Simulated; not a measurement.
# Charge state −1 of H_O in K2MoO4 (C2/m), part 2 of 2

How does the lattice of K2MoO4 (C2/m) respond to H_O at charge −1, and which states lie at the filling edge? The model is a cell of 56 host atoms with 1 O taken out and 1 H put in.

Plane-wave PAW DFT, PBEsol; relaxation and single points of a defect supercell at fixed charge in a uniform background.

So far: Starting point; Relaxation, PBEsol.

### Step 2. Relaxation, PBEsol (continued)

Level of this step: plane-wave PAW DFT, PBEsol; relaxation of all atoms of a defect supercell at fixed charge in a uniform background.

Step by step:

| step | energy less that of the first step (eV) | largest force component (eV/Å) |
| --- | --- | --- |
| 1 | 0.0000 | 4.3423 |
| 2 | -1.3156 | 1.8273 |
| 3 | -1.6442 | 0.7978 |
| 4 | -1.7308 | 0.2406 |
| 5 | -1.7456 | 0.1955 |
| 6 | -1.7547 | 0.1400 |
| 7 | -1.7598 | 0.1494 |
| 8 | -1.7633 | 0.0983 |
| 9 | -1.7658 | 0.0639 |
| 10 | -1.7678 | 0.0468 |
| 11 | -1.7685 | 0.0215 |
| 12 | -1.7681 | 0.0732 |
| 13 | -1.7690 | 0.0109 |
| 14 | -1.7693 | 0.0149 |

Relaxation step 12 was tried and not accepted.

The atoms that moved most (Å, from the sites as typed, ahead of the random displacement, the mean shift of all atoms taken out):

| atom | dx | dy | dz | length |
| --- | --- | --- | --- | --- |
| O43 | -0.115 | -0.252 | -0.087 | 0.290 |
| O55 | 0.123 | -0.252 | -0.071 | 0.290 |
| O33 | -0.030 | 0.154 | 0.122 | 0.199 |
| O32 | 0.010 | 0.154 | -0.120 | 0.195 |
| H29 | -0.030 | -0.033 | 0.177 | 0.183 |
| K14 | -0.016 | 0.140 | 0.084 | 0.164 |
| O52 | -0.057 | -0.147 | -0.003 | 0.158 |
| O49 | 0.013 | -0.146 | 0.042 | 0.153 |

The largest force component ends at 0.0149 eV/Å, within the tolerance of 0.02 eV/Å. The energy fell by 1.77 eV, counted from the randomly displaced start.

Neighbours of H29 at the end:

| atom | distance (Å) |
| --- | --- |
| Mo23 | 1.751 |
| K9 | 2.649 |
| O55 | 2.664 |
| O43 | 2.669 |
| K5 | 2.753 |
| K1 | 2.942 |
| O33 | 2.978 |
| O36 | 3.044 |
| K14 | 3.073 |

### Step 3. Single point

Defect states can disperse in a cell of this size, so the energy is taken again at a 2×2×2 shifted mesh, on the relaxed structure. This run also reports how far each state near the gap is spread, and the spin density at the nuclei.

The sampling is now a 2×2×2 shifted mesh.

File qm1_M2.point/input.yaml:

```yaml
crystal:
  checkpoint: "../qm1_M2.relax.run"
  host: checkpoint
total_charge: -1
basis:
  ecutwfc: 420
  xc_grid: 2
hamiltonian:
  xc: pbesol
kpoints:
  mp_grid: { grid: [2, 2, 2], shift: [0.5, 0.5, 0.5] }
magnetization:
  spin_polarized: true
  initial_magnetization: 2
  spin_locking: { lock_magnetization: hard }
scf:
  occupations: { method: fermi_dirac, width: 0.01 }
  max_iter: 60
output:
  forces: true
  eigenvalues: true
  charged_corrections:
    epsilon: [2.71, 2.75, 2.72]
    static_epsilon: [[6.43, 0.0, -0.24], [0.0, 13.84, 0.0], [-0.24, 0.0, 5.46]]
    defect_position: [0.346946, 0.727723, 0.414362]
  eigenstates: { localisation: true }
  populations: true
  efg: {}
  band_densities: [{ bands: [v1, v1] }, { bands: [c1, c1] }]
  write_density: true
  write_potential: true
  volumetric_format: npy
  elf: true
checkpoint:
  read: "../qm1_M2.relax.run"
  write: "../qm1_M2.point.run"
  compress: false
  write_wavefunctions: false
  write_every: 100000
```

Command:

```console
> dft run input.yaml --threads 4 --pin off --max-ram 7536MiB --backend cpu --events-out ev --progress --plain --runs-dir out
```

Numbers of over 12 decimals in the logs are rounded to 6 here.

Output:

```text
[...]
crystal.checkpoint: the structure is that of <dir>, a `relax` run, at its step 14: its result, under pbesol at a charge of -1 e; 56 atoms read, 0 with a starting moment; crystal.structure_sha256 for this input is
Mo: output.efg is read without spin–orbit coupling, which moves field gradients at and beside such atoms by some per cent and up to a factor of two; PAW files take it under magnetization.noncollinear and magnetization.spin_orbit
[...]
Crystal: 56 atoms, lattice volume = 1005.578 Å³
Basis set: ecut = 420 eV, 19613 PW (Γ), exchange–correlation on 144×160×192 points (8 copies of the dense FFT grid, shifted against one another)
Bands: 279, of which v1, the nominal top of the filled ones, is band 222 counted from 1 (221 counted from 0)
Symmetry: 1 space group operations
[...]
k-points: 4 of 8 (time reversal used)
[...]
Stability of the state it starts from, as read at its close in the collinear treatment: not read negative (Ritz values of 1 − χ₀K, real part plus size of imaginary part, from 0.98 to 1.0, by its mixing steps under no symmetry); [...]
Starting moments: Σ|m| = 2 μB on 56 of 56 sites; this step starts from the density that it was given
[...]
iter 1 solved again at ethr=3.07e-6 eV; its pass at ethr=3.10e-3 eV (dr2=1.36e-2 eV) is discarded
SCF iter   1: F=—  HF=-80866.108444 eV  |F-HF|=—  |Δ(HF+E_count)|=         —  Δρ=8.55e-4 (↑8.55e-4 ↓5.02e-5)  dr2=1.50e-2  dr2_m=1.68e-3  M=2.000 μB ∫|m|=2.078 μB  β_m=0.30  ethr=3.07e-6  ⟨swp⟩=4.2  Hψ=13338  notcnv=0
[...]
spin=Collinear: Kerker preconditioning applied to the charge; magnetization (m = ρ↑ − ρ↓) channel mixes plain (no charge-response kernel on spin).
SCF iter   2: F=—  HF=-80866.108414 eV  |F-HF|=—  |Δ(HF+E_count)|=   3.05e-5  Δρ=8.57e-4 (↑8.57e-4 ↓8.52e-5)  dr2=1.68e-2  dr2_m=1.64e-3  M=2.000 μB ∫|m|=2.078 μB  β_m=0.25  ethr=3.07e-6  ⟨swp⟩=2.0  Hψ=2430  notcnv=0
[...]
SCF iter  15: F=-80866.108172 eV  HF=-80866.108172 eV  |F-HF|=2.47e-8  |Δ(HF+E_count)|=   1.33e-8  Δρ=6.75e-7 (↑6.75e-7 ↓4.92e-7)  dr2=3.50e-8  dr2_m=4.72e-10  M=2.000 μB ∫|m|=2.077 μB  ethr=2.25e-11  ⟨swp⟩=6.0  Hψ=10626  notcnv=0
SCF 1 converged in 15 iterations: F = -80866.108172 eV  dr2 = 3.50e-8
[...]
SCF converged after 15 iterations
[...]
Magnetization: 2.0000 μB (223.0000 up, 221.0000 down)
Absolute magnetization: 2.0835 μB (∫|ρ↑−ρ↓|, with the PAW one-centre terms)
[...]
Per-site moments (μB) at R_I (Å): [(0.000476558, 1.101030), (0.000507873, 1.108197), (0.00135839, 1.087786), [... 53 left out ...]
Free energy (F): -80866.108172 eV
[...]
Internal energy: -80866.100916 eV  (E = F + TS)
E sigma→0 (E₀):  -80866.104544 eV
Entropy (-TS):   -0.007256 eV (-0.130 meV/atom)
Fermi energy:    7.810746 (↑ 7.811063, ↓ 5.936781) eV
[...]
--- Forces (eV/Å), atoms counted from 1 ---
  atom   1  K     -0.00143531     0.00231508     0.00075007
  atom   2  K     -0.00776506     0.00657821    -0.00104696
  [... 2 atoms left out ...]
  atom   5  K      0.00646168    -0.00018015     0.00883398
  [... 3 atoms left out ...]
  atom   9  K     -0.00578924    -0.01163671     0.00324415
  [... 4 atoms left out ...]
  atom  14  K      0.00664626     0.00853928    -0.01059203
  [... 8 atoms left out ...]
  atom  23  Mo     0.01950384    -0.02178902    -0.01381981
  [... 5 atoms left out ...]
  atom  29  H     -0.00738489    -0.00858539    -0.00552460
  [... 3 atoms left out ...]
  atom  33  O     -0.00889093     0.00035836     0.00245379
  [... 2 atoms left out ...]
  atom  36  O     -0.02660525     0.01603776    -0.00963882
  [... 6 atoms left out ...]
  atom  43  O     -0.01008194     0.01236817     0.02784024
  [... 11 atoms left out ...]
  atom  55  O      0.00550560     0.00049649     0.00483401
  [... 1 atom left out ...]
  max |Σ_I F_I| component: 2.31e-5 eV/Å
--- PAW observables at the nuclei: V_zz in 10²¹ V/m², potentials from the cell's mean, atoms counted from 1 ---
  atom   1  K  V_zz =    +1.692863   η = 0.7874   by run symmetry: allowed
            electrostatic potential = -2064.856447 V   contact ρ = 34665.229479 e/Å³   contact ρ_s (e/Å³): all electrons +0.046705, valence +0.046098
  [... 6 lines on atoms farther from the defect left out ...]
  atom   5  K  V_zz =    -1.199622   η = 0.5181   by run symmetry: allowed
[...]
atom   9  K  V_zz =    +0.928783   η = 0.9294   by run symmetry: allowed
[...]
atom  14  K  V_zz =    +1.996159   η = 0.8388   by run symmetry: allowed
[...]
atom  23  Mo V_zz =    +8.316651   η = 0.3082   by run symmetry: allowed
[...]
atom  29  H  V_zz =    +0.929944   η = 0.0350   by run symmetry: allowed
[...]
atom  33  O  V_zz =    -1.262106   η = 0.8900   by run symmetry: allowed
[...]
atom  36  O  V_zz =    +1.474282   η = 0.9129   by run symmetry: allowed
[...]
atom  43  O  V_zz =    -1.550207   η = 0.0345   by run symmetry: allowed
[...]
atom  55  O  V_zz =    -1.261446   η = 0.4669   by run symmetry: allowed
[...]
--- Charged-cell corrections in eV (Makov–Payne, q = -1.000 e, ε = [2.710, 2.750, 2.720] of the electrons, [[6.430, 0.000, -0.240], [0.000, 13.840, 0.000], [-0.240, 0.000, 5.460]] with the ions) ---
[...]
F Makov-Payne    = n/a  (the rows are of the electrons' constant alone; dft place-levels tells what screens the charge)
[...]
--- Band table (eV; the first three rows and the last of 8) ---
[...]
[... further k-points left out ...]
--- Löwdin populations: 56 sites ---
  site symbol       q [e]    m [muB]
     0      K      8.1959     0.0033
     1      K      8.1955     0.0030
  [... 2 atoms left out ...]
     4      K      8.2058     0.0018
  [... 3 atoms left out ...]
     8      K      8.2043     0.0009
  [... 4 atoms left out ...]
    13      K      8.2094     0.0077
  [... 8 atoms left out ...]
    22     Mo     12.9877     1.1510
  [... 5 atoms left out ...]
    28      H      1.2637    -0.0146
  [... 3 atoms left out ...]
    32      O      6.7200     0.0010
  [... 2 atoms left out ...]
    35      O      6.8182     0.0998
  [... 6 atoms left out ...]
    42      O      6.8139     0.1098
  [... 11 atoms left out ...]
    54      O      6.8134     0.1127
  [... 1 atom left out ...]
  spilling = 0.006146 (of n_electrons = 444.000000)
--- Band densities, each state counted as filled ---
  window                                       electrons  max residual (eV)  cut levels
  bands: [v1, v1]                    1.000000 + 1.000000             6.9e-6           0
  bands: [c1, c1]                    1.000000 + 1.000000             6.3e-6           0
```

Wall time 3.7 min (4 threads of Arm Neoverse V2, shared host); peak memory 5.5 GiB.

The column dr2 measures how far the density is from self-consistency, as an energy; F and HF (Harris–Foulkes) agree once it is small.

Under PBEsol at a 2×2×2 shifted mesh the largest force component on this structure is 0.03 eV/Å.

States next to the filling edge at the first k-point, on the run's own zero (eigenstates.tsv). The participation number counts the atoms that a state is spread over, of 56; bands count from 0.

| spin | band | energy (eV) | occupation | participation | largest share on | share |
| --- | --- | --- | --- | --- | --- | --- |
| down | 215 | 3.272 | 1.00 | 13.9 | H29 | 0.15 |
| down | 216 | 3.293 | 1.00 | 17.5 | O32 | 0.10 |
| down | 217 | 3.509 | 1.00 | 6.0 | O43 | 0.24 |
| down | 218 | 3.749 | 1.00 | 4.2 | O36 | 0.31 |
| down | 219 | 3.836 | 1.00 | 4.4 | O43 | 0.29 |
| down | 220 | 4.003 | 1.00 | 3.5 | O55 | 0.35 |
| down | 221 | 7.863 | 0.00 | 20.3 | Mo19 | 0.09 |
| down | 222 | 7.980 | 0.00 | 15.6 | Mo21 | 0.16 |
| down | 223 | 7.993 | 0.00 | 16.0 | Mo24 | 0.16 |
| down | 224 | 8.013 | 0.00 | 15.2 | Mo19 | 0.14 |
| down | 225 | 8.033 | 0.00 | 13.6 | Mo22 | 0.21 |
| up | 217 | 3.314 | 1.00 | 19.3 | O36 | 0.12 |
| up | 218 | 3.648 | 1.00 | 4.3 | O43 | 0.31 |
| up | 219 | 3.732 | 1.00 | 4.5 | O43 | 0.31 |
| up | 220 | 3.941 | 1.00 | 3.5 | O55 | 0.34 |
| up | 221 | 7.402 | 1.00 | 3.6 | Mo23 | 0.48 |
| up | 222 | 7.796 | 0.82 | 11.2 | Mo23 | 0.25 |
| up | 223 | 7.825 | 0.20 | 14.5 | Mo23 | 0.20 |
| up | 224 | 7.937 | 0.00 | 12.1 | Mo21 | 0.21 |
| up | 225 | 7.969 | 0.00 | 17.4 | Mo21 | 0.13 |
| up | 226 | 7.976 | 0.00 | 14.2 | Mo19 | 0.17 |
| up | 227 | 7.998 | 0.00 | 15.0 | Mo17 | 0.18 |

Valence electrons by atom (Löwdin), nearest atoms first, with the excess over far atoms of the same element, which can also hold differences between inequivalent host sites (the log counts sites from 0):

| atom | distance from the centre (Å) | electrons | excess |
| --- | --- | --- | --- |
| H29 | 0.18 | 1.264 | - |
| Mo23 | 1.83 | 12.988 | 0.508 |
| K9 | 2.72 | 8.204 | 0.009 |
| O55 | 2.76 | 6.813 | 0.097 |
| O43 | 2.79 | 6.814 | 0.098 |
| K1 | 2.83 | 8.196 | 0.001 |
| K5 | 2.86 | 8.206 | 0.010 |
| K14 | 2.91 | 8.209 | 0.014 |

The largest moments in the atoms' spheres: Mo23 0.48, O55 0.08, O43 0.08, O36 0.06, Mo20 0.03, Mo19 0.03 μB.

Contact couplings A = (2/3) μ0 ge μB gN μN ρs / (2S h), for each element's most abundant magnetic isotope:

| atom | isotope | distance from the centre (Å) | contact spin density (e/Å³) | A (MHz) |
| --- | --- | --- | --- | --- |
| H29 | 1H | 0.18 | -0.0478 | -15.8 |
| Mo23 | 95Mo | 1.83 | 0.176 | -3.8 |
| Mo20 | 95Mo | 4.11 | -0.110 | 2.4 |
| O25 | 17O | 3.18 | 0.0478 | -2.1 |
| Mo21 | 95Mo | 6.35 | -0.0953 | 2.1 |
| Mo19 | 95Mo | 5.82 | -0.0910 | 2.0 |
| K14 | 39K | 2.91 | 0.126 | 1.9 |
| Mo17 | 95Mo | 5.01 | -0.0818 | 1.8 |
| O55 | 17O | 2.76 | 0.0369 | -1.7 |
| O43 | 17O | 2.79 | 0.0348 | -1.6 |

Spin density in the ac plane at fractional y = 0.728, through the centre, with atoms of Mo and H and O within 0.45 Å of it.

Values in e/Å³, 13 rows by 16 columns, each cell a mean:
```
 0.00  0.00  0.00  0.00  0.00  0.00  0.00  0.00  0.01  0.01  0.00  0.00  0.00  0.00  0.00  0.00
 0.00  0.00  0.00  0.00  0.00  0.00  0.00  0.00  0.00  0.00  0.00  0.00  0.00  0.00  0.00  0.00
 0.00  0.00  0.00  0.00  0.00  0.00  0.00  0.00  0.00  0.00  0.00  0.00  0.00  0.00  0.00  0.00
 0.00  0.00  0.00  0.00  0.00  0.00  0.00  0.00  0.00  0.00  0.00  0.00  0.00  0.00  0.00  0.00
 0.00  0.00  0.00  0.00  0.00  0.00  0.00  0.00  0.00  0.00  0.00  0.00  0.00  0.00  0.00  0.00
 0.01  0.00  0.00  0.00  0.00  0.00  0.01  0.01  0.01  0.01  0.00  0.00  0.00  0.00  0.01  0.01
 0.00  0.00  0.00  0.00  0.00  0.01  0.05  0.14  0.19  0.22  0.04  0.01  0.00  0.00  0.00  0.00
 0.00  0.00  0.00  0.00  0.00 -0.01  0.01  0.10  0.16  0.12  0.04  0.00  0.00  0.00  0.00  0.00
 0.00  0.00  0.00  0.00  0.00  0.00  0.01  0.01  0.01  0.08  0.09  0.02  0.00  0.00  0.00  0.00
 0.00  0.00  0.00  0.00  0.00  0.00  0.00  0.00  0.01  0.01  0.00  0.00  0.00  0.00  0.00  0.00
 0.00  0.00  0.00  0.00  0.00  0.00  0.00  0.00  0.00  0.00  0.00  0.00  0.00  0.00  0.00  0.00
 0.01  0.00  0.00  0.00  0.00  0.00  0.00  0.00  0.00  0.00  0.00  0.00  0.00  0.00  0.00  0.01
 0.01  0.00  0.00  0.00  0.00  0.00  0.00  0.00  0.00  0.00  0.00  0.00  0.00  0.00  0.01  0.01
```
Columns run along a (9.6 Å), rows up along c (13.7 Å). Atoms in or near the plane, at fractional coordinates: Mo at (0.53, 0.47), Mo at (0.53, 0.98), H at (0.36, 0.40), O at (0.35, 0.91), O at (0.16, 0.08), O at (0.15, 0.59), O at (0.62, 0.34), O at (0.64, 0.87), O at (0.87, 0.15), O at (0.86, 0.63).

Valence density in the ac plane at fractional y = 0.728, through the centre, with atoms of Mo and H and O within 0.45 Å of it. It is the smooth field of the valence electrons, not physical close to the nuclei.

Values in e/Å³, 13 rows by 16 columns, each cell a mean:
```
0.5 0.1 0.0 0.0 0.5 2.5 2.0 2.7 5.5 2.8 0.5 0.1 0.0 0.1 0.3 0.9
0.1 0.1 0.2 0.1 0.6 2.8 1.8 0.5 0.8 2.1 4.5 1.3 0.1 0.0 0.0 0.1
0.1 0.7 0.8 0.2 0.0 0.1 0.1 0.0 0.1 0.5 1.1 0.3 0.0 0.0 0.0 0.0
0.1 0.1 0.2 0.1 0.0 0.1 0.2 0.1 0.0 0.0 0.0 0.0 0.1 0.4 0.5 0.1
0.3 0.6 2.2 1.2 0.1 0.0 0.1 0.0 0.0 0.0 0.0 0.0 0.3 2.0 2.3 0.6
2.4 1.0 2.4 1.2 0.1 0.0 0.0 0.1 0.2 0.2 0.1 0.0 0.1 0.2 0.6 2.7
0.9 0.2 0.1 0.0 0.0 0.1 0.2 1.7 4.1 2.3 0.2 0.0 0.0 0.1 0.7 1.8
0.2 0.1 0.0 0.0 0.1 0.6 0.7 1.5 3.3 2.2 0.8 0.2 0.0 0.1 0.3 0.6
0.1 0.6 0.5 0.1 0.0 0.1 0.1 0.1 0.5 3.6 3.8 0.5 0.1 0.0 0.0 0.0
0.1 0.6 0.5 0.1 0.0 0.1 0.2 0.1 0.1 0.3 0.3 0.1 0.0 0.1 0.1 0.1
0.1 0.1 0.3 0.2 0.1 0.1 0.2 0.1 0.0 0.0 0.1 0.1 0.2 1.8 3.2 0.7
1.6 0.8 2.5 1.6 0.2 0.0 0.0 0.0 0.1 0.1 0.1 0.0 0.1 0.7 1.3 1.7
2.0 0.4 0.3 0.2 0.1 0.1 0.1 0.5 1.3 0.8 0.2 0.0 0.0 0.1 0.4 2.2
```
Columns run along a (9.6 Å), rows up along c (13.7 Å). Atoms in or near the plane, at fractional coordinates: Mo at (0.53, 0.47), Mo at (0.53, 0.98), H at (0.36, 0.40), O at (0.35, 0.91), O at (0.16, 0.08), O at (0.15, 0.59), O at (0.62, 0.34), O at (0.64, 0.87), O at (0.87, 0.15), O at (0.86, 0.63).

Electrostatic potential energy in the ac plane at fractional y = 0.728, through the centre, with atoms of Mo and H and O within 0.45 Å of it. With pseudopotentials it is smooth inside the atoms' cores, unlike the true potential.

Ten even steps from '_' (-44 eV) to '@' (10 eV), each cell a mean:
```
%%@@@@@@@@@@@@@@@@%%####::______--##@@@@@@@@@@@@@@%%##
@@@@@@@@@@@@@@@@==....==--______==##@@@@@@@@@@@@@@@@@@
@@@@@@@@@@@@@@@@++::--####**++**--..--%%@@@@@@@@@@@@@@
@@%%%%##%%@@@@@@@@@@@@@@@@@@@@%%--..::##@@@@@@@@@@@@@@
@@%%**++**%%@@@@@@@@@@@@@@@@@@@@%%%%%%@@@@@@@@@@@@@@@@
@@%%####%%%%@@@@@@@@@@@@@@@@@@@@@@@@@@@@@@@@@@@@@@@@@@
@@@@@@@@@@@@@@@@@@@@%%%%@@@@@@@@@@@@@@@@@@@@@@@@@@@@@@
@@@@@@@@@@@@@@@@@@@@@@@@@@@@@@@@@@@@@@@@@@@@**--==%%@@
##%%%%++--++@@@@@@@@@@@@@@@@@@@@@@@@@@@@@@@@**--==####
::++**--..--%%@@@@@@@@@@@@@@@@@@@@@@@@@@@@@@@@%%##==..
__--######%%@@@@@@@@@@@@@@@@%%@@@@@@@@@@@@@@@@%%**::__
==**%%@@@@@@@@@@@@@@@@%%**==::--**%%@@@@@@@@@@@@%%++--
%%@@@@@@@@@@@@@@@@@@@@##::______::##@@@@@@@@@@@@%%++++
@@@@@@@@@@@@@@@@@@**++##--______==%%@@@@@@@@@@@@@@%%%%
@@@@@@@@@@@@@@@@@@****@@%%****++==++%%@@@@@@@@@@@@@@@@
@@%%%%##%%@@@@@@@@@@@@@@@@@@@@==____++@@@@@@@@@@@@@@@@
@@##**++**%%@@@@@@@@@@@@@@@@@@%%++++%%@@@@@@@@@@@@@@@@
@@%%######%%@@@@@@@@@@@@@@@@@@@@@@@@@@@@@@@@@@@@@@@@@@
@@@@@@@@@@@@@@@@@@@@%%%%%%@@@@@@@@@@@@@@@@@@@@%%%%@@@@
@@@@@@@@@@@@@@@@@@@@@@@@@@@@@@@@@@@@@@@@@@@@**::::++@@
##%%%%##++**@@@@@@@@@@@@@@@@@@@@@@@@@@@@@@@@##==--**##
..==##++--==%%@@@@@@@@@@@@@@@@@@@@@@@@@@@@@@@@%%##==..
__::**%%%%@@@@@@@@@@@@@@@@%%%%%%@@@@@@@@@@@@@@%%**::__
==**%%@@@@@@@@@@@@@@@@%%**--::--**%%@@@@@@@@@@@@%%**==
```
Columns run along a (9.6 Å; values clipped at the 3rd and 97th percentile), rows up along c (13.7 Å). Atoms in or near the plane, at fractional coordinates: Mo at (0.53, 0.47), Mo at (0.53, 0.98), H at (0.36, 0.40), O at (0.35, 0.91), O at (0.16, 0.08), O at (0.15, 0.59), O at (0.62, 0.34), O at (0.64, 0.87), O at (0.87, 0.15), O at (0.86, 0.63).

From the caveats of place-levels on the PBEsol run of this state at a 2×2×2 shifted mesh, each cut to its opening words:

- charge −1 (2 μB): it parts from the run at its places by a charge that spreads by about 1.5 Å along one vector (1.3 Å or more is wide), by its potential at epsilon [2.71, 2.75, [...]
- charge −1 (2 μB): its displacements don't fall off away from the defect: farther atoms stand 0.08 Å off the host's places

### Step 4. Outcome

| Property | Result |
| --- | --- |
| charge | −1 |
| total moment | 2.00 μB, locked in the input |
| energy over the lowest state of this charge, uncorrected | 0.14 eV |
| energy gained in the first finished relaxation of this state as set up | 1.77 eV, from the randomly displaced start |
| largest displacement from the ideal sites | 0.29 Å |
| neighbours of H29 | Mo 1.75, K 2.65, O 2.66, O 2.67, K 2.75, K 2.94, O 2.98 Å |
| move of H29 off its site | 0.18 Å |
| states at the filling edge | filled in part |

In words: At charge −1 the cell relaxes by 1.77 eV from its start (a figure that depends in part on that start) in its first finished relaxation; after the last one (PBEsol) atoms stand up to 0.29 Å from the ideal sites. place-levels (PBEsol) holds charge −1 at 0 μB (lowest) and 2 μB (0.08 eV over the lowest), and puts (0/−1) at 4.38 eV above the valence top, with a gap of 4.33 eV. Another run of this charge, with another spin or start, lies 0.14 eV lower under PBEsol at a 2×2×2 shifted mesh, a margin that sampling or further relaxation can turn. The energy fell by 1.769 eV from the randomly displaced start; against the sites as typed, O43 ends farthest off, by 0.29 Å, once the mean shift is taken out. Under PBEsol at a 2×2×2 shifted mesh, some levels at the filling edge are filled in part, under a smearing of 0.01 eV. Keep in mind: PBEsol makes the gap too small and tends to spread out bound carriers.

[Logs are printed without paths, hosts, clocks, repeated set-up lines and the standing remarks that a program may print on its own settings, such as how far it seeks lower states.]

[Hosts, paths, dates, database ids (printed as entryN), source tags and the programs' standing remarks are cut or masked in the printed files.]

[A defect's name tells the site on which it was built; relaxed atoms can leave that site.]

[For some hosts the program warned that the k-mesh of the response run may be too coarse for force constants and the static dielectric constant; such warnings are not shown here.]
